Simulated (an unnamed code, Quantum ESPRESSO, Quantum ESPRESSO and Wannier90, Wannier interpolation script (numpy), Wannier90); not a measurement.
# Re: spin Hall conductivity from Wannier functions

How well does Re turn a charge current into a spin current?

Calculated with Quantum ESPRESSO and Wannier90; PBE, plane waves, spinors with spin–orbit coupling; Wannier interpolation.

### 1. Set-up

It takes space group P6_3/mmc (No. 194, hexagonal). The conventional cell has a = 2.761 Å, b = 2.761 Å, c = 4.458 Å, α = 90.00°, β = 90.00°, γ = 120.00°. Nearest to Re lie 12 Re at 2.74 to 2.76 Å.

The cell is taken from the Crystallography Open Database. 

### 2. The state with spin–orbit coupling

Without spin–orbit coupling the spin Hall conductivity of a non-magnetic crystal vanishes, so the run uses two-component states. It also sets the energy scale for the windows of the Wannier step.

Contents of scf.in:

```
&control
  calculation = 'scf', prefix = 'w', outdir = './tmp', pseudo_dir = './pseudo'
/
&system
  ibrav = 0, nat = 2, ntyp = 1
  ecutwfc = 73
  occupations = 'smearing', smearing = 'fd', degauss = 0.003675
  nbnd = 55
  noncolin = .true., lspinorb = .true.
/
&electrons
  conv_thr = 1e-09, mixing_beta = 0.4, mixing_mode = 'plain', electron_maxstep = 100
/
CELL_PARAMETERS angstrom
 2.76080000 0.00000000 0.00000000
 -1.38040000 2.39092293 0.00000000
 0.00000000 0.00000000 4.45820000
ATOMIC_SPECIES
 Re 1.0 Re.upf
ATOMIC_POSITIONS crystal
 Re 0.33333333 0.66666667 0.25000000
 Re 0.66666667 0.33333333 0.75000000
K_POINTS automatic
 6 6 4 0 0 0
```

Launch:

```bash
$ OMP_NUM_THREADS=1 mpirun -n 2 pw.x -nk 2 -in scf.in > scf.out
```

Output:

```text
[excerpt: banner, timings and solver notes left out]
Program PWSCF v.7.5 starts
     bravais-lattice index     =            0
     lattice parameter (alat)  =       5.2172  a.u.
     unit-cell volume          =     198.5897 (a.u.)^3
     number of atoms/cell      =            2
     number of atomic types    =            1
     number of electrons       =        30.00
     number of Kohn-Sham states=           55
     kinetic-energy cutoff     =      73.0000  Ry
     charge density cutoff     =     292.0000  Ry
     scf convergence threshold =      1.0E-09
     mixing beta               =       0.4000
     number of iterations used =            8  plain     mixing
     Exchange-correlation= PBE
                           (   1   4   3   4   0   0   0)
     Non magnetic calculation with spin-orbit
     celldm(1)=   5.217156  celldm(2)=   0.000000  celldm(3)=   0.000000
     celldm(4)=   0.000000  celldm(5)=   0.000000  celldm(6)=   0.000000
     crystal axes: (cart. coord. in units of alat)
               a(1) = (   1.000000   0.000000   0.000000 )
               a(2) = (  -0.500000   0.866025   0.000000 )
               a(3) = (   0.000000   0.000000   1.614822 )
     reciprocal axes: (cart. coord. in units 2 pi/alat)
               b(1) = (  1.000000  0.577350 -0.000000 )
               b(2) = (  0.000000  1.154701  0.000000 )
               b(3) = (  0.000000 -0.000000  0.619263 )
     PseudoPot. # 1 for Re read from file:
     ./pseudo/Re.upf
     Pseudo is Norm-conserving + core correction, Zval = 15.0
     Generated using ONCVPSP code by D. R. Hamann
     atomic species   valence    mass     pseudopotential
     Re               15.00     1.00000     Re( 1.00)
     24 Sym. Ops., with inversion, found (12 have fractional translation)
   Cartesian axes
     site n.     atom                  positions (alat units)
         1        Re     tau(   1) = (  -0.0000000   0.5773503   0.4037054  )
         2        Re     tau(   2) = (   0.5000000   0.2886751   1.2111163  )
     number of k points=    21  Fermi-Dirac smearing, width (Ry)=  0.0037
                       cart. coord. in units 2pi/alat
        k(    1) = (   0.0000000   0.0000000   0.0000000), wk =   0.0069444
        k(    2) = (   0.0000000   0.0000000   0.1548158), wk =   0.0138889
        k(    3) = (   0.0000000   0.0000000  -0.3096317), wk =   0.0069444
        k(    4) = (   0.0000000   0.1924501   0.0000000), wk =   0.0416667
        k(    5) = (   0.0000000   0.1924501   0.1548158), wk =   0.0833333
        k(    6) = (   0.0000000   0.1924501  -0.3096317), wk =   0.0416667
        k(    7) = (   0.0000000   0.3849002   0.0000000), wk =   0.0416667
[... cut ...]
   -14.6866 -14.6866 -14.6301 -14.6301 -14.4352 -14.4352 -14.3574 -14.3574
    18.9436  18.9436  19.9566  19.9566  20.2641  20.2641  20.7825  20.7825
    21.8760  21.8760  22.1037  22.1037  24.2132  24.2132  27.0633  27.0633
    27.4730  27.4730  27.7405  27.7405  30.6928  30.6928  30.7367  30.7367
    32.5634  32.5634  38.8063  38.8063  39.2021  39.2021  40.2699  40.2699
    40.5941  40.5941  40.9605  40.9605  41.2317  41.2317  48.3240
          k = 0.3333 0.5774 0.1548 (  2115 PWs)   bands (ev):
   -55.2957 -55.2957 -55.2957 -55.2957 -25.3488 -25.3488 -25.3451 -25.3451
   -14.8194 -14.8194 -14.6173 -14.6173 -14.4271 -14.4271 -14.2301 -14.2301
    19.4273  19.4273  19.7439  19.7439  19.9715  19.9715  20.7972  20.7972
    21.8936  21.8936  22.0392  22.0392  24.0432  24.0432  26.0447  26.0447
    27.4719  27.4719  27.5634  27.5634  31.5127  31.5127  31.5525  31.5525
    34.4169  34.4169  37.0147  37.0147  37.3648  37.3648  38.4694  38.4694
    42.0211  42.0211  42.9780  42.9780  43.3673  43.3673  47.8361
          k = 0.3333 0.5774-0.3096 (  2088 PWs)   bands (ev):
   -55.2957 -55.2957 -55.2957 -55.2957 -25.3513 -25.3513 -25.3456 -25.3456
   -14.9011 -14.9011 -14.6196 -14.6196 -14.4190 -14.4190 -14.1388 -14.1388
    19.5393  19.5393  19.6896  19.6896  20.3230  20.3230  20.5100  20.5100
    21.9355  21.9355  22.0263  22.0263  24.0267  24.0267  24.5467  24.5467
    27.5254  27.5254  27.6364  27.6364  33.5197  33.5197  33.7524  33.7524
    34.4989  34.4989  34.6850  34.6850  36.6474  36.6474  37.0380  37.0380
    43.9585  43.9585  44.0685  44.0685  44.9968  44.9968  45.1260
     the Fermi energy is    24.2141 ev
!    total energy              =    -347.83775230 Ry
     estimated scf accuracy    <          2.2E-10 Ry
     smearing contrib. (-TS)   =      -0.00094693 Ry
     internal energy E=F+TS    =    -347.83680537 Ry
     The total energy is F=E-TS. E is the sum of the following terms:
     one-electron contribution =     -35.70861109 Ry
     hartree contribution      =      38.01991427 Ry
     xc contribution           =     -69.48653782 Ry
     ewald contribution        =    -280.66157073 Ry
     convergence has been achieved in   8 iterations
     XML data file, charge density, pseudopotentials, collected wavefunctions
     Called by init_run:
     Called by electrons:
     Called by c_bands:
     Called by *egterg:
     Called by h_psi:
                                        0.00s GPU  (     385 calls)
     General routines
     Parallel routines
=------------------------------------------------------------------------------=
   JOB DONE.
=------------------------------------------------------------------------------=
=------------------------------------------------------------------------------=
   JOB DONE.
=------------------------------------------------------------------------------=
```

It took 43 s on 2 MPI ranks of Arm Neoverse V1, shared host; 86 s of CPU time.

This step gave:

- Fermi energy: 24.21 eV

The run, held to time reversal, converged; its Fermi energy lies at 24.21 eV on this program's zero.

### 3. Reference path

A path that lies mostly off the mesh serves as the test of the interpolation.

Contents of bands.in:

```
&control
  calculation = 'bands', prefix = 'w', outdir = './tmp', pseudo_dir = './pseudo', verbosity = 'low'
/
&system
  ibrav = 0, nat = 2, ntyp = 1
  ecutwfc = 73
  occupations = 'smearing', smearing = 'fd', degauss = 0.003675
  nbnd = 55
  noncolin = .true., lspinorb = .true.
/
&electrons
  conv_thr = 1e-09, mixing_beta = 0.4, mixing_mode = 'plain', electron_maxstep = 100, diago_full_acc = .true.
/
CELL_PARAMETERS angstrom
 2.76080000 0.00000000 0.00000000
 -1.38040000 2.39092293 0.00000000
 0.00000000 0.00000000 4.45820000
ATOMIC_SPECIES
 Re 1.0 Re.upf
ATOMIC_POSITIONS crystal
 Re 0.33333333 0.66666667 0.25000000
 Re 0.66666667 0.33333333 0.75000000
K_POINTS crystal_b
6
 0.00000000 0.00000000 0.00000000 10
 0.50000000 0.00000000 0.00000000 10
 0.33333333 0.33333333 0.00000000 10
 0.00000000 0.00000000 0.00000000 10
 0.00000000 0.00000000 0.50000000 10
 0.50000000 0.00000000 0.50000000 10
```

Launch:

```bash
$ OMP_NUM_THREADS=1 mpirun -n 2 pw.x -nk 2 -in bands.in > bands.out
```

Output:

```text
[excerpt: banner, timings and solver notes left out]
[banner, memory and clock lines left out]
     bravais-lattice index     =            0
     lattice parameter (alat)  =       5.2172  a.u.
     unit-cell volume          =     198.5897 (a.u.)^3
     number of atoms/cell      =            2
     number of atomic types    =            1
     number of electrons       =        30.00
     number of Kohn-Sham states=           55
     kinetic-energy cutoff     =      73.0000  Ry
     charge density cutoff     =     292.0000  Ry
     Exchange-correlation= PBE
[...]
-55.3050 -55.3050 -55.3050 -55.3050 -25.3263 -25.3263 -25.3263 -25.3263
   -14.8094 -14.8094 -14.8094 -14.8094 -14.1150 -14.1150 -14.1150 -14.1150
    17.8932  17.8932  17.8932  17.8932  20.0748  20.0748  20.0748  20.0748
    24.4386  24.4386  24.4386  24.4386  25.1274  25.1274  25.1274  25.1274
    28.4537  28.4537  28.4537  28.4537  29.0819  29.0819  29.0819  29.0819
    34.4802  34.4802  34.4802  34.4802  40.2957  40.2957  40.2957  40.2957
    41.5099  41.5099  41.5099  41.5099  45.0568  45.0568  45.0568
     XML data file, pseudopotentials, collected wavefunctions
                                        0.00s GPU  (    1027 calls)
                                        0.00s GPU  (    1027 calls)
```

Run time: 78 s. Hardware: 2 MPI ranks.

### 4. States on the Wannier mesh

This interface needs every point of a uniform mesh, without symmetry, and many empty states for the outer window.

Contents of nscf.in:

```
&control
  calculation = 'nscf', prefix = 'w', outdir = './tmp', pseudo_dir = './pseudo', verbosity = 'low'
/
&system
  ibrav = 0, nat = 2, ntyp = 1
  ecutwfc = 73
  occupations = 'smearing', smearing = 'fd', degauss = 0.003675
  nbnd = 90
  noncolin = .true., lspinorb = .true.
  nosym = .true., noinv = .true.
/
&electrons
  conv_thr = 1e-09, mixing_beta = 0.4, mixing_mode = 'plain', electron_maxstep = 100, diago_full_acc = .true.
/
CELL_PARAMETERS angstrom
 2.76080000 0.00000000 0.00000000
 -1.38040000 2.39092293 0.00000000
 0.00000000 0.00000000 4.45820000
ATOMIC_SPECIES
 Re 1.0 Re.upf
ATOMIC_POSITIONS crystal
 Re 0.33333333 0.66666667 0.25000000
 Re 0.66666667 0.33333333 0.75000000
K_POINTS crystal
108
 0.0000000000 0.0000000000 0.0000000000 0.00925926
 0.0000000000 0.0000000000 0.3333333333 0.00925926
 0.0000000000 0.0000000000 0.6666666667 0.00925926
 ... (the rest of the uniform mesh)
```

Launch:

```bash
$ OMP_NUM_THREADS=1 mpirun -n 2 pw.x -nk 2 -in nscf.in > nscf.out
```

Output:

```text
[excerpt: banner, timings and solver notes left out]
[banner, memory and clock lines left out]
     bravais-lattice index     =            0
     lattice parameter (alat)  =       5.2172  a.u.
     unit-cell volume          =     198.5897 (a.u.)^3
     number of atoms/cell      =            2
     number of atomic types    =            1
     number of electrons       =        30.00
     number of Kohn-Sham states=           90
     kinetic-energy cutoff     =      73.0000  Ry
     charge density cutoff     =     292.0000  Ry
[...]
Dense  grid:    16659 G-vectors     FFT dimensions: (  30,  30,  45)
     The potential is recalculated from file :
     ./tmp/w.save/charge-density
     Starting wfcs are   40 randomized atomic wfcs +   50 random wfcs
     Band Structure Calculation
     End of band structure calculation
     Number of k-points >= 100: set verbosity='high' to print the bands.
     the Fermi energy is    24.0324 ev
     (compare with:    24.2141 eV, computed in scf)
     XML data file, pseudopotentials, collected wavefunctions
                                        0.00s GPU  (    2170 calls)
                                        0.00s GPU  (    2170 calls)
```

Run time: 5.7 min. Hardware: 2 MPI ranks; 11 min of CPU time.

### 5. The interface to Wannier90

Overlaps between neighbouring points give spreads and the position operator; the spin matrices serve the spin current.

Contents of pw2wan.in:

```
&inputpp
  outdir = './tmp', prefix = 'w', seedname = 'w'
  write_mmn = .true., write_amn = .true., write_spn = .true., spn_formatted = .true.
/
```

Launch:

```bash
$ OMP_NUM_THREADS=1 mpirun -n 2 pw2wannier90.x -in pw2wan.in > pw2wannier90.out
```

Output:

```text
[excerpt: banner, timings and solver notes left out]
[banner, memory and clock lines left out]
     Reading nscf_save data
     ./tmp/w.save/
     IMPORTANT: XC functional enforced from input :
     Exchange-correlation= PBE
                           (   1   4   3   4   0   0   0)
     Any further DFT definition will be discarded
     Please, verify this is what you really want
     Reading collected, re-writing distributed wavefunctions
      Spin CASE ( non-collinear )
  Wannier mode is: standalone
  -----------------
  *** Reading nnkp
  -----------------
[...]
-0.000005    0.577353    0.403705  1  1  1    1.000000
[... cut ...]
  *** Compute  A projections
  Number of local k points =      108
  AMN calculated
  ---------------
  *** Compute  M
  ---------------
  Number of local k points =      108
  MMN calculated
  ------------------
  *** Compute  Spin
  ------------------
  Number of local k points =      108
  SPIN calculated
  *** Orbital terms are not computed
  *** SHC terms are not computed
  ----------------
  *** Write bands
  ----------------
  *** Plot info is not printed
  *** Parity info is not printed
  ------------
  *** Stop pp
  ------------
     Internal routines:
     Internal routines:
```

Wall time 71 s (2 MPI ranks).

### 6. Wannier90

The subspace is chosen for smoothness across the zone with the frozen states kept; with no localisation steps the functions are the projections of the trial orbitals on that subspace.

Contents of w.win:

```
num_wann = 36
num_bands = 74
exclude_bands = 1-16
dis_win_max = 67.48
dis_froz_max = 27.21
dis_num_iter = 40
dis_conv_tol = 1e-7
dis_mix_ratio = 0.8
num_iter = 0
conv_tol = 1e-6
conv_window = 4
num_print_cycles = 50
guiding_centres = true
spinors = true
spn_formatted = true
write_u_matrices = true
begin projections
f=0.333333,0.666667,0.250000:s;p;d
f=0.666667,0.333333,0.750000:s;p;d
end projections
begin unit_cell_cart
ang
 2.76080000 0.00000000 0.00000000
 -1.38040000 2.39092293 0.00000000
 0.00000000 0.00000000 4.45820000
end unit_cell_cart
begin atoms_frac
Re 0.33333333 0.66666667 0.25000000
Re 0.66666667 0.33333333 0.75000000
end atoms_frac
mp_grid = 6 6 3
begin kpoints
 0.0000000000 0.0000000000 0.0000000000
 0.0000000000 0.0000000000 0.3333333333
 0.0000000000 0.0000000000 0.6666666667
 ... (the rest of the uniform mesh)
end kpoints
```

Launch:

```bash
$ OMP_NUM_THREADS=1 mpirun -n 2 wannier90.x w > wannier90.out
```

Output:

```text
[excerpt: banners, tables of k-points and intermediate centres left out]
                                    SYSTEM
                                    ------
                              Lattice Vectors (Ang)
                    a_1     2.760800   0.000000   0.000000
                    a_2    -1.380400   2.390923   0.000000
                    a_3     0.000000   0.000000   4.458200
                   Unit Cell Volume:      29.42795  (Ang^3)
                        Reciprocal-Space Vectors (Ang^-1)
                    b_1     2.275857   1.313967  -0.000000
                    b_2     0.000000   2.627933   0.000000
                    b_3     0.000000  -0.000000   1.409355
 *----------------------------------------------------------------------------*
 |   Site       Fractional Coordinate          Cartesian Coordinate (Ang)     |
 +----------------------------------------------------------------------------+
 | re   1   0.33333   0.66667   0.25000   |   -0.00000   1.59395   1.11455    |
 | re   2   0.66667   0.33333   0.75000   |    1.38040   0.79697   3.34365    |
 *----------------------------------------------------------------------------*
                                ------------
                                K-POINT GRID
[... cut ...]
  WF centre and spread   18  (  0.000006,  1.590407,  1.114550 )     0.97943468
  WF centre and spread   19  (  1.380390,  0.796980,  3.343650 )     2.07690737
  WF centre and spread   20  (  1.380390,  0.796980,  3.343650 )     2.07690737
  WF centre and spread   21  (  1.380406,  0.796971,  3.343650 )     2.25640610
  WF centre and spread   22  (  1.380406,  0.796971,  3.343650 )     2.25640611
  WF centre and spread   23  (  1.380410,  0.748871,  3.343650 )     2.29882774
  WF centre and spread   24  (  1.380410,  0.748871,  3.343650 )     2.29882774
  WF centre and spread   25  (  1.380402,  0.848485,  3.343650 )     2.29950196
  WF centre and spread   26  (  1.380402,  0.848485,  3.343650 )     2.29950196
  WF centre and spread   27  (  1.380400,  0.796974,  3.343650 )     0.95516962
  WF centre and spread   28  (  1.380400,  0.796974,  3.343650 )     0.95516962
  WF centre and spread   29  (  1.380393,  0.767952,  3.343650 )     0.99449143
  WF centre and spread   30  (  1.380393,  0.767952,  3.343650 )     0.99449143
  WF centre and spread   31  (  1.380400,  0.826435,  3.343650 )     0.99449484
  WF centre and spread   32  (  1.380400,  0.826435,  3.343650 )     0.99449484
  WF centre and spread   33  (  1.380396,  0.793409,  3.343650 )     0.97943554
  WF centre and spread   34  (  1.380396,  0.793409,  3.343650 )     0.97943554
  WF centre and spread   35  (  1.380394,  0.800516,  3.343650 )     0.97943469
  WF centre and spread   36  (  1.380394,  0.800516,  3.343650 )     0.97943469
  Sum of centres and spreads ( 24.847200, 43.036613, 80.247600 )    55.33867709
         Spreads (Ang^2)       Omega I      =    32.384565847
        ================       Omega D      =     0.064106595
                               Omega OD     =    22.890004699
    Final Spread (Ang^2)       Omega Total  =    55.338677141
 Writing checkpoint file w.chk... done
 *---------------------------------------------------------------------------*
 |                               PLOTTING                                    |
 *---------------------------------------------------------------------------*
 *===========================================================================*
 *===========================================================================*
 All done: wannier90 exiting
```

Wannier90's subspace iteration was stopped at its cap, which is common practice; the check of the interpolation is the first test of the model.

This step gave:

* gauge-invariant spread: 32.38 Å²
* diagonal spread: 0.06411 Å²
* off-diagonal spread: 22.89 Å²
* total spread: 55.34 Å²

(Continued in part 2 of 2.)

[Logs and program files are shortened in this print: banners, set-up blocks, solver, clock and traceback lines can be left out without a mark of their own.]

[Logs are printed without paths, hosts, clocks, repeated set-up lines and the standing remarks that a program may print on its own settings, such as how far it seeks lower states.]

[Hosts, paths, dates, database ids (printed as entryN), source tags and the programs' standing remarks are cut or masked in the printed files.]

[Where a cell is said to come from a database of computed structures, the database is the Materials Project.]

[Lattice constants of own cells that a recipe calls measured were typed without a cited source.]
